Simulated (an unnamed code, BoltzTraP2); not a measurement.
# Band extrema and thermoelectric coefficients of Fluorine, part 2 of 4

Aim: where do the bands of Fluorine have their extrema, how heavy are electrons and holes, and what Seebeck coefficient follows?

unnamed code; DFT PBEsol, scalar-relativistic, plane waves, PAW.

So far, gap on the ground-state mesh (eV): step 2 (a first look on a coarse mesh) 2.27; step 3 (relaxing the atoms, k-mesh 10×10×4, smearing width 0.02 eV) 2.83.

## 4. Bands over the whole zone

Transport needs the bands over the whole zone. They are solved at fixed density on 14×14×6 points, with empty bands.

input.yaml reads:

```yaml
crystal:
  lattice:
    - [2.75, -1.64, 0.0]
    - [2.75, 1.64, 0.0]
    - [-1.536012, 0.0, 7.120017]
  atoms:
    - { symbol: F, position: [0.0628557908, 0.0628557908, 0.0942132704] }
    - { symbol: F, position: [0.9371442092, 0.9371442092, 0.9057867296] }
    - { symbol: F, position: [0.4997125422, 0.4997125422, 0.59610922] }
    - { symbol: F, position: [0.5002874578, 0.5002874578, 0.40389078] }
kpoints:
  mp_grid: { grid: [10, 10, 4] }
  band_path:
    path:
      - [[0.0, 0.0, 0.0], [-0.34305039, 0.34305039, 0.0]]
      - [[-0.65694961, -0.34305039, 0.0], [-0.5, -0.5, 0.0], [0.0, 0.0, 0.0], [-0.5, -0.5, 0.5], [-0.67176652, -0.32823348, 0.5]]
      - [[-0.32823348, 0.32823348, 0.5], [0.0, 0.0, 0.5], [0.0, 0.0, 0.0]]
      - [[-0.5, 0.0, 0.5], [0.0, 0.0, 0.0], [-0.5, 0.0, 0.0]]
    npoints: 8
hamiltonian:
  xc: pbesol
scf:
  occupations: { method: gaussian, width: 0.01 }
  n_extra_bands: 10
output:
  eigenvalues: true
  boltztrap: { nscf_kmesh: [14, 14, 6] }
checkpoint:
  read: start.run
  write: ck
  compress: false
  write_wavefunctions: false
  write_every: 100000
```

Started as:

```
$ dft run input.yaml --threads 2 --pin off --max-ram 5120MiB --backend cpu --events-out ev --progress --plain --runs-dir out
```

Numbers of over 12 decimals in the logs are rounded to 6 here.

Output:

```text
Warning: checkpoint.read: basis.xc_grid differs: saved 2, current 1 (points along each axis for each point of the dense box; where the key is left out runs that use forces, runs that use the stress, dielectric runs by a finite field, finite-displacement phonons, runs of phonons.displacement_patterns under a GGA or a meta-GGA, phonons by method: dfpt, dielectric runs by the response, runs on support functions, runs on [...]
[...]
Crystal: 4 atoms, lattice volume = 64.223 Å³
Basis set: ecut = 420 eV, 1289 PW (Γ)
Bands: 24, of which v1, the nominal top of the filled ones, is band 14 counted from 1 (13 counted from 0)
Symmetry: 4 space group operations
[...]
k-points: 117 of 400
[...]
SCF iter   1: F=—  HF=-3190.618147 eV  |F-HF|=—  |Δ(HF+E_count)|=         —  Δρ=4.27e-6  dr2=4.27e-9  ethr=2.92e-7  ⟨swp⟩=2.9  Hψ=17697  notcnv=0
eigensolver tolerance schedule: the retry pair's looser diagonalisation over-reported the residual by 19099.88 of it (diagonalisation noise at an unbounded share of the residual, at the tolerance the schedule requests for it); recorded, not acted on — ethr = c·dr2/N_el stays at c = 1.0e-1
[...]
SCF iter   2: F=-3190.618147 eV  HF=-3190.618147 eV  |F-HF|=2.18e-9  |Δ(HF+E_count)|=   2.02e-7  Δρ=2.06e-6  dr2=6.65e-10  ethr=1.53e-11  ⟨swp⟩=4.3  Hψ=9426  notcnv=0
SCF 1 converged in 2 iterations: F = -3190.618147 eV  dr2 = 6.65e-10
[...]
NSCF: frozen V_eff on 76 k-points
[...]
SCF converged after 2 iterations
Free energy (F): -3190.618147 eV
[...]
Internal energy: -3190.618147 eV  (E = F + TS)
E sigma→0 (E₀):  -3190.618147 eV
Fermi energy:    -2.045475 eV
[...]
--- Band table (eV; the first three rows and the last of 117) ---
  k-point 0: bands = [... 10 lower, -3.6668, -3.6660, -3.5557, -3.4607, -0.6303, 0.4171, 5.5576, 7.6580, ... 6 higher]
  k-point 1: bands = [... 10 lower, -3.6589, -3.6358, -3.5675, -3.4884, -0.4820, 0.2544, 5.7784, 7.0985, ... 6 higher]
  k-point 2: bands = [... 10 lower, -3.6482, -3.5834, -3.5791, -3.5432, -0.1229, -0.1190, 6.3273, 6.3692, ... 6 higher]
  k-point 116: bands = [... 10 lower, -4.0134, -3.9734, -3.6516, -3.6386, 0.0024, 0.0305, 10.1877, 10.3486, ... 6 higher]
```

Wall time 8.3 s (2 threads of Arm Neoverse V2, shared host); peak memory 0.44 GiB; 16 s of CPU time.

Numbers from this step:

```
free energy : -3190.6181 eV
```

The electronic bands at the labelled points (eV, zero at the Fermi level of the run; v1 is the highest filled band, c1 the lowest empty one):

| point | v4 | v3 | v2 | v1 | c1 | c2 |
| --- | --- | --- | --- | --- | --- | --- |
| Γ | -1.62 | -1.62 | -1.51 | -1.42 | 1.42 | 2.46 |
| halfway | -1.83 | -1.79 | -1.68 | -1.56 | 1.73 | 2.34 |
| C | -1.94 | -1.91 | -1.70 | -1.70 | 2.04 | 2.10 |
| jump to C2 | -1.94 | -1.91 | -1.70 | -1.70 | 2.04 | 2.10 |
| halfway | -2.01 | -1.83 | -1.75 | -1.52 | 1.92 | 2.18 |
| Y2 | -2.05 | -1.78 | -1.77 | -1.44 | 1.88 | 2.21 |
| halfway | -1.80 | -1.70 | -1.69 | -1.43 | 1.67 | 2.33 |
| Γ | -1.62 | -1.62 | -1.51 | -1.42 | 1.42 | 2.46 |
| halfway | -1.76 | -1.75 | -1.63 | -1.49 | 1.66 | 2.35 |
| M2 | -1.97 | -1.93 | -1.61 | -1.59 | 2.05 | 2.08 |
| halfway | -1.94 | -1.93 | -1.68 | -1.62 | 2.05 | 2.08 |
| D | -1.99 | -1.87 | -1.77 | -1.61 | 2.06 | 2.08 |
| jump to D2 | -1.99 | -1.87 | -1.77 | -1.61 | 2.06 | 2.08 |
| halfway | -1.87 | -1.79 | -1.60 | -1.52 | 2.01 | 2.01 |
| A | -1.60 | -1.54 | -1.53 | -1.50 | 1.92 | 1.93 |
| halfway | -1.61 | -1.59 | -1.52 | -1.44 | 1.56 | 2.30 |
| Γ | -1.62 | -1.62 | -1.51 | -1.42 | 1.42 | 2.46 |
| jump to L2 | -2.09 | -1.83 | -1.75 | -1.47 | 1.90 | 2.19 |
| halfway | -1.80 | -1.73 | -1.67 | -1.48 | 1.68 | 2.33 |
| Γ | -1.62 | -1.62 | -1.51 | -1.42 | 1.42 | 2.46 |
| halfway | -1.80 | -1.73 | -1.63 | -1.54 | 1.67 | 2.36 |
| V2 | -1.98 | -1.98 | -1.65 | -1.60 | 2.07 | 2.08 |

The path shows a direct gap of 2.83 eV (valence top at Γ, conduction bottom at Γ).

## 5. Search between mesh points

An extremum need not lie on a mesh point. Small steps around each candidate give slope and curvature, and a Newton step moves towards the true extremum.

input.yaml, the sections that differ from step 4:

```yaml
kpoints:
  mp_grid: { grid: [10, 10, 4] }
output:
  eigenvalues: true
  eigenstates:
    kpoints:
      - [0.0, 0.428571429, -0.5]
      - [0.032186253, 0.460757681, -0.517977626]
      - [-0.019194711, 0.447766139, -0.5]
      - [0.0, 0.428571429, -0.416666667]
      - [0.009186407, 0.464903256, -0.512712101]
      - [0.036331828, 0.437757836, -0.512712101]
      - [0.022759118, 0.451330546, -0.453786536]
      - [0.022759118, 0.451330546, -0.571637666]
      - [-0.01357271, 0.442144139, -0.441074435]
      - [-0.01357271, 0.442144139, -0.558925565]
      - [-0.032186253, 0.396385176, -0.482022374]
      - [0.019194711, 0.409376718, -0.5]
      - [0.0, 0.428571429, -0.583333333]
      - [-0.009186407, 0.392239601, -0.487287899]
      - [-0.036331828, 0.419385021, -0.487287899]
      - [-0.022759118, 0.405812311, -0.546213464]
      - [-0.022759118, 0.405812311, -0.428362334]
      - [0.01357271, 0.414998718, -0.558925565]
      - [0.01357271, 0.414998718, -0.441074435]
# crystal, hamiltonian, scf, checkpoint: as in step 4
```

Output:

```text
[...]
Crystal: 4 atoms, lattice volume = 64.223 Å³
Basis set: ecut = 420 eV, 1289 PW (Γ)
Bands: 24, of which v1, the nominal top of the filled ones, is band 14 counted from 1 (13 counted from 0)
Symmetry: 4 space group operations
[...]
k-points: 117 of 400
[...]
SCF iter   2: F=-3190.618147 eV  HF=-3190.618147 eV  |F-HF|=2.18e-9  |Δ(HF+E_count)|=   2.02e-7  Δρ=2.06e-6  dr2=6.65e-10  ethr=1.53e-11  ⟨swp⟩=4.3  Hψ=9426  notcnv=0
SCF 1 converged in 2 iterations: F = -3190.618147 eV  dr2 = 6.65e-10
[...]
SCF converged after 2 iterations
Free energy (F): -3190.618147 eV
[...]
Internal energy: -3190.618147 eV  (E = F + TS)
E sigma→0 (E₀):  -3190.618147 eV
Fermi energy:    -2.045475 eV
[...]
--- Band table (eV; the first three rows and the last of 117) ---
  k-point 0: bands = [... 10 lower, -3.6668, -3.6660, -3.5557, -3.4607, -0.6303, 0.4171, 5.5576, 7.6580, ... 6 higher]
  k-point 1: bands = [... 10 lower, -3.6589, -3.6358, -3.5675, -3.4884, -0.4820, 0.2544, 5.7784, 7.0985, ... 6 higher]
  k-point 2: bands = [... 10 lower, -3.6482, -3.5834, -3.5791, -3.5432, -0.1229, -0.1190, 6.3273, 6.3692, ... 6 higher]
  k-point 116: bands = [... 10 lower, -4.0134, -3.9734, -3.6516, -3.6386, 0.0024, 0.0305, 10.1877, 10.3486, ... 6 higher]
```

Run time: 2.5 s. Hardware: 2 threads; peak memory 0.38 GiB.

## 6. Locating the extrema

input.yaml, the sections that differ from step 5:

```yaml
output:
  eigenvalues: true
  eigenstates:
    kpoints:
      - [0.000731802, 0.422153714, -0.480088658]
      - [0.011460553, 0.432882465, -0.486081199]
      - [-0.005666435, 0.428551951, -0.480088658]
      - [0.000731802, 0.422153714, -0.45231088]
      - [0.003793937, 0.434264323, -0.484326025]
      - [0.012842411, 0.42521585, -0.484326025]
      - [0.008318174, 0.429740086, -0.464684169]
      - [0.008318174, 0.429740086, -0.50396788]
      - [-0.003792435, 0.426677951, -0.460446802]
      - [-0.003792435, 0.426677951, -0.499730513]
      - [-0.009996949, 0.411424963, -0.474096116]
      - [0.007130039, 0.415755477, -0.480088658]
      - [0.000731802, 0.422153714, -0.507866435]
      - [-0.002330334, 0.410043105, -0.475851291]
      - [-0.011378808, 0.419091578, -0.475851291]
      - [-0.006854571, 0.414567341, -0.495493146]
      - [-0.006854571, 0.414567341, -0.456209435]
      - [0.005256038, 0.417629477, -0.499730513]
      - [0.005256038, 0.417629477, -0.460446802]
# crystal, kpoints, hamiltonian, scf, checkpoint: as in step 5
```

Output:

```text
[...]
Crystal: 4 atoms, lattice volume = 64.223 Å³
Basis set: ecut = 420 eV, 1289 PW (Γ)
Bands: 24, of which v1, the nominal top of the filled ones, is band 14 counted from 1 (13 counted from 0)
Symmetry: 4 space group operations
[...]
k-points: 117 of 400
[...]
--- Band table (eV; the first three rows and the last of 117) ---
  k-point 0: bands = [... 10 lower, -3.6668, -3.6660, -3.5557, -3.4607, -0.6303, 0.4171, 5.5576, 7.6580, ... 6 higher]
  k-point 1: bands = [... 10 lower, -3.6589, -3.6358, -3.5675, -3.4884, -0.4820, 0.2544, 5.7784, 7.0985, ... 6 higher]
  k-point 2: bands = [... 10 lower, -3.6482, -3.5834, -3.5791, -3.5432, -0.1229, -0.1190, 6.3273, 6.3692, ... 6 higher]
  k-point 116: bands = [... 10 lower, -4.0134, -3.9734, -3.6516, -3.6386, 0.0024, 0.0305, 10.1877, 10.3486, ... 6 higher]
[key lines of the parts left out:]
SCF converged after 2 iterations
Free energy (F): -3190.618147 eV
Fermi energy:    -2.045475 eV
```

It took 2.6 s on 2 threads; peak memory 0.38 GiB; 4.9 s of CPU time.

## 7. Effective masses

The curvature is taken from levels at small steps around each extremum, in 13 directions and at two step lengths.

input.yaml, the sections that differ from step 6:

```yaml
output:
  eigenvalues: true
  eigenstates:
    kpoints:
      - [0.0, 0.0, 0.0]
      - [0.003501409, 0.003501409, -0.001955711]
      - [-0.002088113, 0.002088113, 0.0]
      - [0.0, 0.0, 0.009065487]
      - [0.000999351, 0.003952389, -0.001382897]
      - [0.003952389, 0.000999351, -0.001382897]
      - [0.00247587, 0.00247587, 0.005027371]
      - [0.00247587, 0.00247587, -0.007793164]
      [... 151 more points cut here ...]
# crystal, kpoints, hamiltonian, scf, checkpoint: as in step 6
```

Output:

```text
[...]
Crystal: 4 atoms, lattice volume = 64.223 Å³
Basis set: ecut = 420 eV, 1289 PW (Γ)
Bands: 24, of which v1, the nominal top of the filled ones, is band 14 counted from 1 (13 counted from 0)
Symmetry: 4 space group operations
[...]
k-points: 117 of 400
[...]
SCF iter   2: F=-3190.618147 eV  HF=-3190.618147 eV  |F-HF|=2.18e-9  |Δ(HF+E_count)|=   2.02e-7  Δρ=2.06e-6  dr2=6.65e-10  ethr=1.53e-11  ⟨swp⟩=4.3  Hψ=9426  notcnv=0
SCF 1 converged in 2 iterations: F = -3190.618147 eV  dr2 = 6.65e-10
[...]
SCF converged after 2 iterations
Free energy (F): -3190.618147 eV
[...]
Internal energy: -3190.618147 eV  (E = F + TS)
E sigma→0 (E₀):  -3190.618147 eV
Fermi energy:    -2.045475 eV
[...]
--- Band table (eV; the first three rows and the last of 117) ---
  k-point 0: bands = [... 10 lower, -3.6668, -3.6660, -3.5557, -3.4607, -0.6303, 0.4171, 5.5576, 7.6580, ... 6 higher]
  k-point 1: bands = [... 10 lower, -3.6589, -3.6358, -3.5675, -3.4884, -0.4820, 0.2544, 5.7784, 7.0985, ... 6 higher]
  k-point 2: bands = [... 10 lower, -3.6482, -3.5834, -3.5791, -3.5432, -0.1229, -0.1190, 6.3273, 6.3692, ... 6 higher]
  k-point 116: bands = [... 10 lower, -4.0134, -3.9734, -3.6516, -3.6386, 0.0024, 0.0305, 10.1877, 10.3486, ... 6 higher]
```

The job ended after 5 s (2 threads; peak memory 0.38 GiB; 9.8 s of CPU time).

This step gave:

* gap: 2.830 eV
* least direct gap at the extrema: 2.830 eV

Principal masses from central differences at 0.008 and 0.03 1/Å; none where several bands meet, where no mass tensor could be fitted or where the gap at the point is too small for a parabola; further search points (duplicates, points on the flank of a listed extremum, points without a mass tensor) are left out. Band extrema:

| band | point | k1 | k2 | k3 | valleys in the zone | degeneracy | E - E_VBM (eV) | direct gap there (eV) | m1 (m_e) | m2 (m_e) | m3 (m_e) | DOS mass of one valley (m_e) | conductivity mass (m_e) | non-parabolicity (1/eV) |
| --- | --- | --- | --- | --- | --- | --- | --- | --- | --- | --- | --- | --- | --- | --- |
| conduction | Γ | 0 | 0 | 0 | 1 | 1 | 2.83 | 2.83 | 1.17 | 3.67 | 4.36 | 2.66 | 2.22 | - |
| valence | Γ | 0 | 0 | 0 | 1 | 1 | 0 | 2.83 | - | - | - | - | - | - |

Cartesian directions of the cell. Directional masses, by row:

| band | point | branch from the edge | offset from the edge (eV) | m along 100 (m_e) | m along 010 (m_e) | m along 001 (m_e) | m along 110 (m_e) | m along 101 (m_e) | m along 011 (m_e) | m along 111 (m_e) |
| --- | --- | --- | --- | --- | --- | --- | --- | --- | --- | --- |
| conduction | Γ | 1 | 0 | 4.21 | 3.58 | 1.17 | 4 | 1.74 | 1.79 | 2.13 |
| valence | Γ | 1 | 0 | - | 3.81 | 6.83 | 6.99 | - | 4.84 | 11.4 |
| valence | Γ | 2 | 0.0951 | 3.76 | - | 14.5 | 7.1 | 4.27 | 26.3 | 6.39 |

Band alignment, in eV, zero at the valence-band maximum:

|  | energy (eV) |
| --- | --- |
| conduction Γ | 2.83 |
| valence Γ | 0.00 |
| valence Γ | -0.10 |
| valence general | -0.05 |

The refined gap is 2.830 eV, within a few meV of the value on the ground-state mesh.

[end of part 2 of 4]

[Launcher and loader lines and one remark on files are left out of these logs.]

[Logs are printed without paths, hosts, clocks, repeated set-up lines and the standing remarks that a program may print on its own settings, such as how far it seeks lower states.]

[Hosts, paths, dates, database ids (printed as entryN), source tags and the programs' standing remarks are cut or masked in the printed files.]
